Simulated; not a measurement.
**Magnetocrystalline anisotropy of EuFe2As2**

Spin–orbit coupling ties the moments of EuFe2As2 to the lattice. Along which direction, and how strongly?

Method: PBEsol with U = 6 eV on Eu f; plane-wave spin-polarised DFT, collinear, default PAW files, self-consistent single point.

This is a report of a sequence of runs, with most program output left out.

## 1. The structure

It takes space group I4/mmm (No. 139, tetragonal). Conventional cell: a = 3.906 Å, b = 3.906 Å, c = 12.125 Å, α = 90.00°, β = 90.00°, γ = 90.00°. Eu has 8 As at 3.23 Å and 8 Fe at 3.61 Å nearest. Nearest to Fe lie 4 As at 2.38 Å and 4 Fe at 2.76 Å and 4 Eu at 3.61 Å. Nearest to As lie 4 Fe at 2.38 Å and 4 Eu at 3.23 Å. Farther neighbours are not listed.

## 2. Self-consistent state

The anisotropy is taken about the ferromagnetic state from the start «ferro +++», the lowest with moments of 1 typed order that finished (5 did not); other orders were not tried. Wavevectors q are in fractions of the reciprocal vectors of the smallest cell of the crystal, not of the conventional one.

Contents of input.yaml:

```yaml
crystal:
  lattice:
    - [-1.9531, 1.9531, 6.06235]
    - [1.9531, -1.9531, 6.06235]
    - [1.9531, 1.9531, -6.06235]
  atoms:
    - { symbol: Eu, position: [0.0, 0.0, 0.0], spin: 7.0 }
    - { symbol: Fe, position: [0.25, 0.75, 0.5], spin: 2.8 }
    - { symbol: Fe, position: [0.75, 0.25, 0.5], spin: 2.8 }
    - { symbol: As, position: [0.3625, 0.3625, 0.0] }
    - { symbol: As, position: [0.6375, 0.6375, 0.0] }
magnetization:
  spin_polarized: true
kpoints:
  mp_grid: { grid: [16, 16, 16] }
hamiltonian:
  xc: pbesol
  hubbard: { sites: [{ species: Eu, l: f, u_eff: 6.0 }] }
scf:
  occupations: { method: fermi_dirac, width: 0.05 }
checkpoint:
  write: ground.run
  compress: false
  write_wavefunctions: false
  write_every: 100000
```

Run with:

```
$ dft run input.yaml --threads 4 --pin off --max-ram 8192MiB --backend cpu --events-out ev --progress --plain --runs-dir out
```

It took 6.6 min on 4 threads of Arm Neoverse V2, shared host; peak memory 4 GiB.

Site moment by atom:

```
atom  site moment (μB)
 Eu1              6.93
 Fe2              0.68
 Fe3              0.68
 As4             -0.05
 As5             -0.05
```

## 3. Anisotropy on a 12×12×12 mesh

Without spin–orbit coupling the computed energy does not depend on the moments' direction. This run adds it in second variation and turns the moments along several directions.

input.yaml, the sections that differ from step 2:

```yaml
crystal:
  lattice:
    - [-1.9531, 1.9531, 6.06235]
    - [1.9531, -1.9531, 6.06235]
    - [1.9531, 1.9531, -6.06235]
  atoms:
    - { symbol: Eu, position: [0.0, 0.0, 0.0], spin: 6.9 }
    - { symbol: Fe, position: [0.25, 0.75, 0.5] }
    - { symbol: Fe, position: [0.75, 0.25, 0.5] }
    - { symbol: As, position: [0.3625, 0.3625, 0.0] }
    - { symbol: As, position: [0.6375, 0.6375, 0.0] }
scf:
  occupations: { method: fermi_dirac, width: 0.05 }
  lower_state_search: "off"
output:
  eigenstates:
    nscf_kmesh: { grid: [12, 12, 12] }
    top_band: c120
    magnetocrystalline_anisotropy: {}
checkpoint:
  read: ground.run
# magnetization, kpoints, hamiltonian: as in step 2
```

Wall time 3.3 min (4 threads); peak memory 3.1 GiB; 12 min of CPU time.

This step gave:

| Quantity | Value |
| --- | --- |
| free energy | -27190.6533 eV |
| magnetization | 8.412 μB |
| symmetry operations | 16 |
| final state | ferromagnetic |
| electrons in the Hubbard shells | 6.972 electrons |
| kernel scale | 1.005 |
| Goldstone residual | 0.006672 |
| uniaxial constants K1, K2 | -0.01866, 0.01075 meV |
| K1, K2 by tetrahedra | -0.1258, -0.02691 meV |

Force theorem, second variation; meV a cell from the first direction. Anisotropy, by row:

```
      x       y       z  energy (meV)  energy tetrahedra (meV)  beyond first order (meV)  spread (meV)  spread tetrahedra (meV)  on atom Eu1 (meV)  on atom Fe2 (meV)  on atom Fe3 (meV)  on atom As4 (meV)  on atom As5 (meV)
      0       0       1             0                        0                    0.2389             0                        0                  0                  0                  0                  0                  0
-0.7071  0.7071       0     -0.009112                  -0.1569                    0.1735        0.4484                    1.366             0.3405            -0.1623            -0.1623           -0.02063           -0.02063
     -1       0       0     -0.006698                  -0.1486                    0.1726        0.4494                    1.382             0.3442             -0.162             -0.162           -0.02099           -0.02099
   -0.5     0.5  0.7071     -0.006942                 -0.07069                    0.1361        0.2264                   0.7287             0.1668            -0.0815            -0.0815           -0.01015           -0.01015
```

Energies count from the first direction. The columns «spread» are the scatter between sub-meshes. A cell here is the cell of the run, with 5 atoms. «Beyond first order» is the run's estimate of what its approximation leaves out. The last columns give the parts found on single atoms, which need not add up to the whole.

The directions spread over 0.00911 meV a cell, the easiest of those tried, (-0.71, 0.71, 0.00), lying 90° from the conventional c axis. The largest of the run's measures of uncertainty (scatter between sub-meshes where computed, gap between the sums, terms beyond first order) is 1.38 meV.

## 4. Anisotropy on a 26×26×26 mesh

Differences of this size are sensitive to the sampling, so the pass is repeated on another mesh.

input.yaml: that of step 3 with these lines changed.

```diff
@@ -23,3 +23,3 @@
   eigenstates:
-    nscf_kmesh: { grid: [12, 12, 12] }
+    nscf_kmesh: { grid: [26, 26, 26] }
     top_band: c120
```

The job ended after 1.6 s (4 threads; peak memory 0.31 GiB).

The run ended with an error.

The program's message: “Error: memory limit exceeded: the `pass consumer` phase of `eigenstates` needs 12.33 GiB against the run's memory maximum of 8.00 GiB; largest carriers: PAW projections, building 9.18 GiB, table of ei …”

The program's reason: memory limit exceeded: the `pass consumer` phase of `eigenstates` needs 12.33 GiB against the run's memory maximum of 8.00 GiB.

## 5. Results

```yaml
spread_of_the_directions_energies: 0.00911 meV a cell
largest_measure_of_uncertainty: 1.38 meV
```

The easy direction is not determined: the directions spread over 0.00911 meV a cell, while its error estimate, its scatter between sub-meshes or the gap between its two sums reaches 1.38 meV. One mesh alone gave a result, so convergence is untested.

To bear in mind: The dipole–dipole energy is not included. The cell is a database entry; whether it is the phase that this substance takes at low temperature was not checked, so the results belong to this structure alone. The 4f shell is half filled, so it carries no orbital moment to first order.

[Logs and program files are shortened in this print: banners, set-up blocks, solver, clock and traceback lines can be left out without a mark of their own.]

[Logs are printed without paths, hosts, clocks, repeated set-up lines and the standing remarks that a program may print on its own settings, such as how far it seeks lower states.]

[Hosts, paths, dates, database ids (printed as entryN), source tags and the programs' standing remarks are cut or masked in the printed files.]

[Where a cell is said to come from a database of computed structures, the database is the Materials Project.]
